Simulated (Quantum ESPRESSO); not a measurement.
# Angle-resolved view of monolayer BaBiClO2, part 6 of 12

Aim: the bands that angle-resolved photoemission would see on monolayer BaBiClO2, and the vacuum level.

Quantum ESPRESSO 7.5; DFT, PBEsol, plane waves, norm-conserving PseudoDojo pseudopotentials, scalar-relativistic (the session's first sound run).

So far. Step 2 (The crystal that the slab is cut from): The run ends at a pressure of -3.40 GPa, with forces up to 0.38 eV/Å.

## 7. Bands by layer

The bands are solved at chosen points on the fixed potential, and their plane-wave coefficients give each state's share by layer.

The input, bands.in:

```
&control
  calculation = 'bands'
  prefix = 'pes'
  outdir = './tmp'
  pseudo_dir = './pp'
  verbosity = 'high'
  tefield = .true.
  dipfield = .true.
/
&system
  ibrav = 0
  nat = 5
  ntyp = 4
  ecutwfc = 84.0
  ecutrho = 336.0
  occupations = 'smearing'
  nbnd = 30
  smearing = 'fd'
  degauss = 0.00147
  edir = 3
  emaxpos = 0.98
  eopreg = 0.04
  eamp = 0.0
/
&electrons
  conv_thr = 5e-09
  mixing_beta = 0.3
  electron_maxstep = 120
  mixing_mode = 'local-TF'
  diago_full_acc = .true.
/
ATOMIC_SPECIES
Cl 35.4500 Cl.upf
Ba 137.3270 Ba.upf
O 15.9990 O.upf
Bi 208.9804 Bi.upf
CELL_PARAMETERS angstrom
 4.096523760 0.000000000 0.000000000
 0.000000000 4.096523760 0.000000000
 0.000000000 0.000000000 19.255402680
ATOMIC_POSITIONS crystal
Cl -0.000000010 -0.000000020 0.591042410
Ba 0.500000000 0.500000000 0.530421640
O 0.500000000 0.000000010 0.441551590
O 0.000000010 0.500000010 0.441551600
Bi 0.000000000 0.000000000 0.398331830
K_POINTS crystal
48
 0.50000000 0.50000000 0.00000000 1
 0.47500000 0.47500000 0.00000000 1
 0.45000000 0.45000000 0.00000000 1
 0.42500000 0.42500000 0.00000000 1
 0.40000000 0.40000000 0.00000000 1
 0.37500000 0.37500000 0.00000000 1
 ! [... 40 more points ...]
 0.50000000 0.42857143 0.00000000 1
 0.50000000 0.46428571 0.00000000 1
```

On the command line:

```
> OMP_NUM_THREADS=1 mpirun -n 8 pw.x -nk 8 -in bands.in > bands.out
```

Output:

```text
[banner, memory and clock lines left out]
Program PWSCF v.7.5 starts

          URL

     Presently no symmetry can be used with electric field

     Atomic positions and unit cell read from directory:
     ./tmp/pes.save/

     G-vector sticks info

     bravais-lattice index     =            0
     lattice parameter (alat)  =       7.7413  a.u.
     unit-cell volume          =    2180.6209 (a.u.)^3
     number of atoms/cell      =            5
     number of atomic types    =            4
     number of electrons       =        44.00
     number of Kohn-Sham states=           30
     kinetic-energy cutoff     =      84.0000  Ry
     charge density cutoff     =     336.0000  Ry
     Exchange-correlation= PBESOL
                           (   1   4  10   8   0   0   0)

     celldm(1)=   7.741308  celldm(2)=   0.000000  celldm(3)=   0.000000
     celldm(4)=   0.000000  celldm(5)=   0.000000  celldm(6)=   0.000000

     crystal axes: (cart. coord. in units of alat)
               a(1) = (   1.000000   0.000000   0.000000 )
               a(2) = (   0.000000   1.000000   0.000000 )
               a(3) = (   0.000000   0.000000   4.700425 )

     reciprocal axes: (cart. coord. in units 2 pi/alat)
               b(1) = (  1.000000  0.000000  0.000000 )
               b(2) = (  0.000000  1.000000  0.000000 )
               b(3) = (  0.000000  0.000000  0.212747 )

     PseudoPot. # 1 for Cl read from file:
     ./pp/Cl.upf
     Pseudo is Norm-conserving + core correction, Zval =  7.0
     Generated using ONCVPSP code by D. R. Hamann
     Using radial grid of 1028 points,  6 beta functions with:
                l(1) =   0
                l(2) =   0
                l(3) =   1
                l(4) =   1
                l(5) =   2
                l(6) =   2

     PseudoPot. # 2 for Ba read from file:
     ./pp/Ba.upf
     Pseudo is Norm-conserving + core correction, Zval = 10.0
     Generated using ONCVPSP code by D. R. Hamann
     Using radial grid of 1936 points,  6 beta functions with:
                l(1) =   0
                l(2) =   0
                l(3) =   1
                l(4) =   1
                l(5) =   2
                l(6) =   2

     PseudoPot. # 3 for O  read from file:
     ./pp/O.upf
     Pseudo is Norm-conserving + core correction, Zval =  6.0
     Generated using ONCVPSP code by D. R. Hamann
     Using radial grid of  936 points,  5 beta functions with:
                l(1) =   0
                l(2) =   0
                l(3) =   1
                l(4) =   1
                l(5) =   2

     PseudoPot. # 4 for Bi read from file:
     ./pp/Bi.upf
     Pseudo is Norm-conserving + core correction, Zval = 15.0
     Generated using ONCVPSP code by D. R. Hamann
     Using radial grid of 1472 points,  6 beta functions with:
                l(1) =   0
                l(2) =   0
                l(3) =   1
                l(4) =   1
                l(5) =   2
                l(6) =   2

     atomic species   valence    mass     pseudopotential
     Cl                7.00    35.45000     Cl( 1.00)
     Ba               10.00   137.32700     Ba( 1.00)
     O                 6.00    15.99900     O ( 1.00)
     Bi               15.00   208.98040     Bi( 1.00)

     No symmetry found

                                    s                        frac. trans.

      isym =  1     identity

 cryst.   s( 1) = (     1          0          0      )
                  (     0          1          0      )
                  (     0          0          1      )

 cart.    s( 1) = (  1.0000000  0.0000000  0.0000000 )
                  (  0.0000000  1.0000000  0.0000000 )
                  (  0.0000000  0.0000000  1.0000000 )

   Cartesian axes

     site n.     atom                  positions (alat units)
         1        Cl     tau(   1) = (  -0.0000000  -0.0000000   2.7781505  )
         2        Ba     tau(   2) = (   0.5000000   0.5000000   2.4932071  )
         3        O      tau(   3) = (   0.5000000   0.0000000   2.0754801  )
         4        O      tau(   4) = (   0.0000000   0.5000000   2.0754802  )
         5        Bi     tau(   5) = (   0.0000000   0.0000000   1.8723289  )

   Crystallographic axes

     site n.     atom                  positions (cryst. coord.)
         1        Cl     tau(   1) = ( -0.0000000 -0.0000000  0.5910424  )
         2        Ba     tau(   2) = (  0.5000000  0.5000000  0.5304216  )
         3        O      tau(   3) = (  0.5000000  0.0000000  0.4415516  )
         4        O      tau(   4) = (  0.0000000  0.5000000  0.4415516  )
         5        Bi     tau(   5) = (  0.0000000  0.0000000  0.3983318  )

     number of k points=    48  Fermi-Dirac smearing, width (Ry)=  0.0015
                       cart. coord. in units 2pi/alat
        k(    1) = (   0.5000000   0.5000000   0.0000000), wk =   0.0416667
        k(    2) = (   0.4750000   0.4750000   0.0000000), wk =   0.0416667
        k(    3) = (   0.4500000   0.4500000   0.0000000), wk =   0.0416667
        k(    4) = (   0.4250000   0.4250000   0.0000000), wk =   0.0416667
        k(    5) = (   0.4000000   0.4000000   0.0000000), wk =   0.0416667
        k(    6) = (   0.3750000   0.3750000   0.0000000), wk =   0.0416667
        k(    7) = (   0.3500000   0.3500000   0.0000000), wk =   0.0416667
        k(    8) = (   0.3250000   0.3250000   0.0000000), wk =   0.0416667
        k(    9) = (   0.3000000   0.3000000   0.0000000), wk =   0.0416667
        k(   10) = (   0.2750000   0.2750000   0.0000000), wk =   0.0416667
        k(   11) = (   0.2500000   0.2500000   0.0000000), wk =   0.0416667
        k(   12) = (   0.2250000   0.2250000   0.0000000), wk =   0.0416667
        k(   13) = (   0.2000000   0.2000000   0.0000000), wk =   0.0416667
        k(   14) = (   0.1750000   0.1750000   0.0000000), wk =   0.0416667
        k(   15) = (   0.1500000   0.1500000   0.0000000), wk =   0.0416667
        k(   16) = (   0.1250000   0.1250000   0.0000000), wk =   0.0416667
[...]
cryst. coord.
[...]
k(   41) = (   0.5000000   0.2142857   0.0000000), wk =   0.0416667
        k(   42) = (   0.5000000   0.2500000   0.0000000), wk =   0.0416667
        k(   43) = (   0.5000000   0.2857143   0.0000000), wk =   0.0416667
        k(   44) = (   0.5000000   0.3214286   0.0000000), wk =   0.0416667
        k(   45) = (   0.5000000   0.3571429   0.0000000), wk =   0.0416667
        k(   46) = (   0.5000000   0.3928571   0.0000000), wk =   0.0416667
        k(   47) = (   0.5000000   0.4285714   0.0000000), wk =   0.0416667
        k(   48) = (   0.5000000   0.4642857   0.0000000), wk =   0.0416667

     Dense  grid:   226865 G-vectors     FFT dimensions: (  45,  45, 216)

     Dynamical RAM for                 wfc:      12.98 MB

     Dynamical RAM for     wfc (w. buffer):      12.98 MB

     Dynamical RAM for           str. fact:      13.85 MB

     Dynamical RAM for           local pot:       0.00 MB

     Dynamical RAM for          nlocal pot:      34.61 MB

     Dynamical RAM for                qrad:       5.89 MB

     Dynamical RAM for          rho,v,vnew:      20.40 MB

     Dynamical RAM for           G-vectors:      14.71 MB

     Dynamical RAM for          h,s,v(r/c):       0.16 MB

     Dynamical RAM for          <psi|beta>:       0.04 MB

     Dynamical RAM for                 psi:      25.96 MB

     Dynamical RAM for                hpsi:      25.96 MB

     Dynamical RAM for      wfcinit/wfcrot:      25.98 MB

     The potential is recalculated from file :
     ./tmp/pes.save/charge-density

     Adding external electric field

     Computed dipole along edir(3) :
        Elec. dipole         -0.2670 Ry au,         -0.6785 Debye
        Ion. dipole          -0.2694 Ry au,         -0.6848 Debye
        Dipole               -0.4286 Ry au,         -1.0893 Debye
        Dipole field         -0.0025 Ry au,

        Potential amp.        0.1725 Ry
        Total length         34.9319 bohr

     Starting wfcs are   26 randomized atomic wfcs +    4 random wfcs

     Band Structure Calculation
     Davidson diagonalization with overlap

     Computing kpt #:     1  of     6 on this pool

     Computing kpt #:     2  of     6 on this pool

     Computing kpt #:     3  of     6 on this pool

     Computing kpt #:     4  of     6 on this pool

     Computing kpt #:     5  of     6 on this pool

     Computing kpt #:     6  of     6 on this pool

     ethr =  1.14E-11,  avg # of iterations = 66.4

     End of band structure calculation

          k = 0.5000 0.5000 0.0000 ( 28280 PWs)   bands (ev):

   -26.0531 -23.2371 -23.2371 -23.1661 -23.0528 -23.0107 -17.4712 -17.4710
   -14.5182 -11.8545 -11.6223 -11.6223 -11.4500  -3.5594  -3.4409  -3.4408
    -3.2754  -2.8399  -2.8399  -2.4027  -2.1530  -1.2319   2.8007   2.8007
     4.2735   5.5676   5.5720   6.0379   6.6458   6.6458

          k = 0.4750 0.4750 0.0000 ( 28300 PWs)   bands (ev):

   -26.0539 -23.2371 -23.2368 -23.1663 -23.0540 -23.0105 -17.4807 -17.4654
   -14.5220 -11.8403 -11.6199 -11.6162 -11.4413  -3.6800  -3.4408  -3.3699
    -3.2212  -2.8593  -2.8470  -2.3861  -2.1636  -1.2400   2.7871   2.8188
     4.2378   5.5508   5.5849   6.0142   6.6454   6.6565

          k = 0.4500 0.4500 0.0000 ( 28314 PWs)   bands (ev):

   -26.0562 -23.2371 -23.2361 -23.1667 -23.0576 -23.0101 -17.5090 -17.4486
   -14.5328 -11.7983 -11.6128 -11.5991 -11.4146  -3.8484  -3.4419  -3.3381
    -3.0763  -2.9039  -2.8683  -2.3450  -2.1941  -1.2628   2.7487   2.8714
     4.1297   5.4980   5.6369   5.9495   6.5663   6.6877

          k = 0.4250 0.4250 0.0000 ( 28336 PWs)   bands (ev):

   -26.0599 -23.2373 -23.2349 -23.1674 -23.0634 -23.0094 -17.5544 -17.4209
   -14.5501 -11.7318 -11.6012 -11.5738 -11.3677  -4.0155  -3.4480  -3.3256
    -2.9905  -2.9023  -2.8793  -2.2926  -2.2401  -1.2967   2.6916   2.9544
     3.9538   5.4230   5.7220   5.8534   6.3568   6.7362

          k = 0.4000 0.4000 0.0000 ( 28314 PWs)   bands (ev):

   -26.0650 -23.2375 -23.2334 -23.1683 -23.0712 -23.0084 -17.6143 -17.3828
   -14.5722 -11.6476 -11.5856 -11.5422 -11.2980  -4.1766  -3.4671  -3.3215
    -3.0278  -2.9443  -2.7328  -2.2950  -2.2338  -1.3375   2.6224   3.0618
     3.7264   5.3266   5.7134   5.8075   6.1986   6.7939

          k = 0.3750 0.3750 0.0000 ( 28314 PWs)   bands (ev):

   -26.0714 -23.2380 -23.2316 -23.1694 -23.0806 -23.0072 -17.6858 -17.3352
[...]
3.4710   5.2118   5.5035   5.8270   6.2196   6.7531

          k = 0.3500 0.3500 0.0000 ( 28332 PWs)   bands (ev):

[...]
3.3243   5.0881   5.2548   5.8033   6.3390   6.6436

          k = 0.3250 0.3250 0.0000 ( 28326 PWs)   bands (ev):

[...]
3.4674   4.9492   5.0215   5.7719   6.4209   6.4637

          k = 0.3000 0.3000 0.0000 ( 28306 PWs)   bands (ev):

[...]
3.6108   4.7328   4.8900   5.7308   6.2305   6.2459

          k = 0.2750 0.2750 0.0000 ( 28286 PWs)   bands (ev):

[...]
3.7485   4.5076   4.8037   5.6709   5.9254   6.0384

          k = 0.2500 0.2500 0.0000 ( 28300 PWs)   bands (ev):

[...]
3.8732   4.3029   4.7393   5.5849   5.6376   5.8484

          k = 0.2250 0.2250 0.0000 ( 28324 PWs)   bands (ev):

[...]
3.9746   4.1264   4.6923   5.3829   5.4726   5.6833

          k = 0.2000 0.2000 0.0000 ( 28342 PWs)   bands (ev):

[...]
3.9865   4.0377   4.6560   5.1785   5.3453   5.5458

          k = 0.1750 0.1750 0.0000 ( 28358 PWs)   bands (ev):

[...]
3.8956   4.0465   4.6209   5.0411   5.2186   5.4385

          k = 0.1500 0.1500 0.0000 ( 28350 PWs)   bands (ev):

[...]
3.8701   3.9974   4.5764   4.9743   5.1039   5.3662

          k = 0.1250 0.1250 0.0000 ( 28352 PWs)   bands (ev):

[...]
3.9100   3.9177   4.5178   4.9585   5.0090   5.3293

[...]
k = 0.5000 0.2143 0.0000 ( 28352 PWs)   bands (ev):

[...]
3.9607   4.9595   5.3077   5.4364   5.6200   6.4368

          k = 0.5000 0.2500 0.0000 ( 28326 PWs)   bands (ev):

[...]
3.8018   5.1178   5.3384   5.5218   5.7641   6.5342

          k = 0.5000 0.2857 0.0000 ( 28338 PWs)   bands (ev):

[...]
3.7157   5.2842   5.3675   5.6082   5.9302   6.6000

          k = 0.5000 0.3214 0.0000 ( 28354 PWs)   bands (ev):

[...]
3.7393   5.3987   5.4449   5.6865   6.1157   6.6006

          k = 0.5000 0.3571 0.0000 ( 28320 PWs)   bands (ev):

[...]
3.8532   5.4342   5.5708   5.7579   6.3170   6.5737

          k = 0.5000 0.3929 0.0000 ( 28336 PWs)   bands (ev):

[...]
-14.5511 -11.7378 -11.6250 -11.5204 -11.3855  -3.9915  -3.5885  -3.1177
    -3.0258  -2.9419  -2.9024  -2.3198  -2.2084  -1.3077   2.7272   2.9117
     4.0011   5.4750   5.6174   5.8488   6.5246   6.5743

          k = 0.5000 0.4286 0.0000 ( 28336 PWs)   bands (ev):

   -26.0562 -23.2370 -23.2363 -23.1667 -23.0576 -23.0101 -17.4903 -17.4679
   -14.5332 -11.7989 -11.6260 -11.5790 -11.4184  -3.8348  -3.5328  -3.1696
    -3.1666  -2.8948  -2.8813  -2.3449  -2.1922  -1.2655   2.7666   2.8523
     4.1399   5.5186   5.6036   5.9452   6.6032   6.6807

          k = 0.5000 0.4643 0.0000 ( 28292 PWs)   bands (ev):

   -26.0539 -23.2371 -23.2369 -23.1663 -23.0540 -23.0105 -17.4759 -17.4703
   -14.5220 -11.8401 -11.6238 -11.6118 -11.4415  -3.6764  -3.4739  -3.3245
    -3.2370  -2.8555  -2.8516  -2.3857  -2.1638  -1.2403   2.7919   2.8139
     4.2380   5.5563   5.5784   6.0135   6.6336   6.6707

     XML data file, pseudopotentials, collected wavefunctions

                                        0.00s GPU  (     398 calls)
```

Run time: 1.8 min. Hardware: 8 MPI ranks of Arm Neoverse V1, shared host.

A(k,E), total over k along the path and E. Zero: valence-band maximum.

Ten even steps from '_' (0.0 eV⁻¹) to '@' (5.8 eV⁻¹), each cell a mean:
```
____..::::::..__....::--::::----::..______________::::______
++==----::::::::::::::------::::--..____________..------==++
....::--::..______________________::----====++++--::::::....
__________....______________________..::..__________________
____________..::__________________::..______________________
________________--______________::__________________________
__________________..::::::::::::____________________________
________________________..__________________________________
____________________________________________________________
::::::--::--========--::::::--::--::::::::----::::--::::::::
::--==------....::====********++**++++----------==--------::
**++++********##%%%%%%%%##%%%%##**++++********++**%%##++++**
%%@@@@%%##%%####++==::......::==**##**++==------++++##%%%%%%
**++------::________..::::::..______..----==**##++++----++**
____::--....::..______________________--::--....__..::::____
________..::::::::..____________::--==::::::::::::..________
______________::::--++++****++==--......____________________
____________________________________________________________
____________________________________________________________
____________________________________________________________
____________________________________________________________
____________________________________________________________
```
Columns: k along the path (Å⁻¹) from 0 to 2.62; rows upwards: E (eV) from -7.15 to 5.02.

A(k,E), top over k along the path and E. Zero: valence-band maximum.

Ten even steps from '0' (0.00 eV⁻¹) to '9' (2.81 eV⁻¹), each cell a mean:
```
000000000012111000000000000000
000000000000000000000000000000
000000000000000000000000000000
000000000000000000000000000000
000000000000000000000000000000
000000000000000000000000000000
000000000000000000000000000000
000000000000000000000000000000
000000000000000000000000000000
000000000110001000000000000000
001000000112222111110000000100
653344344687678644445555664356
567889886421012477555444446765
321000000002121000121123221123
000000000000000000000100000000
000000000000000000000000000000
000000000000000000000000000000
000000000000000000000000000000
000000000000000000000000000000
000000000000000000000000000000
000000000000000000000000000000
000000000000000000000000000000
```
Columns: k along the path (Å⁻¹) from 0 to 2.62; rows upwards: E (eV) from -7.15 to 5.02.

A(k,E), middle over k along the path and E. Zero: valence-band maximum.

Values in eV⁻¹, 12 rows by 16 columns, each cell a mean:
```
0.030 0.037 0.031 0.023 0.029 0.064 0.071 0.078 0.056 0.011 0.004 0.004 0.005 0.036 0.045 0.031
0.043 0.037 0.045 0.023 0.004 0.002 0.002 0.002 0.008 0.035 0.051 0.052 0.054 0.041 0.033 0.045
0.001 0.001 0.002 0.021 0.014 0.001 0.001 0.001 0.005 0.021 0.004 0.002 0.002 0.001 0.001 0.001
0.001 0.001 0.001 0.001 0.011 0.019 0.021 0.018 0.015 0.001 0.001 0.001 0.001 0.001 0.001 0.001
0.021 0.006 0.003 0.003 0.004 0.003 0.003 0.003 0.004 0.005 0.005 0.004 0.003 0.002 0.006 0.021
0.031 0.047 0.068 0.069 0.059 0.063 0.058 0.062 0.072 0.078 0.083 0.084 0.075 0.069 0.056 0.032
0.189 0.147 0.142 0.159 0.192 0.172 0.140 0.158 0.181 0.137 0.069 0.048 0.064 0.114 0.180 0.188
0.178 0.107 0.060 0.028 0.011 0.054 0.081 0.073 0.020 0.016 0.080 0.122 0.115 0.087 0.097 0.168
0.003 0.012 0.038 0.043 0.045 0.033 0.026 0.029 0.046 0.057 0.051 0.022 0.029 0.036 0.010 0.003
0.001 0.001 0.001 0.002 0.004 0.006 0.005 0.005 0.003 0.002 0.002 0.001 0.001 0.001 0.001 0.001
0.000 0.000 0.000 0.000 0.001 0.001 0.001 0.001 0.001 0.000 0.000 0.000 0.000 0.000 0.000 0.000
0.000 0.000 0.000 0.000 0.000 0.000 0.000 0.000 0.000 0.000 0.000 0.000 0.000 0.000 0.000 0.000
```
Columns: k along the path (Å⁻¹) from 0 to 2.62; rows upwards: E (eV) from -7.15 to 5.02.

A(k,E), bottom over k along the path and E. Zero: valence-band maximum.

Ten even steps from '0' (0.0 eV⁻¹) to '9' (2.8 eV⁻¹), each cell a mean:
```
001343100000001221000000033100
966544443322222241000000234579
123441000000000004456677544421
000002100000000000221100000000
000000230000000003100000000000
000000014100000120000000000000
000000000243333200000000000000
000000000000100000000000000000
000000000000000000000000000000
221212333321112232223333221222
223232101233433333322222332222
222323344333333322122211233322
554222111000000112221001222455
543231000000000000012344332345
002311210000000000022210012100
000012222100000023421122210000
000000022355664431100000000000
000000000000000000000000000000
000000000000000000000000000000
000000000000000000000000000000
000000000000000000000000000000
000000000000000000000000000000
```
Columns: k along the path (Å⁻¹) from 0 to 2.62; rows upwards: E (eV) from -7.15 to 5.02.

(Part 6 of 12 ends here.)

[Logs are printed without paths, hosts, clocks, repeated set-up lines and the standing remarks that a program may print on its own settings, such as how far it seeks lower states.]

[Hosts, paths, dates, database ids (printed as entryN), source tags and the programs' standing remarks are cut or masked in the printed files.]

[Maps of the electrostatic potential energy from the unnamed code leave out the sawtooth potential of an applied field or a dipole correction, so their vacuum need not be flat; work functions include it.]
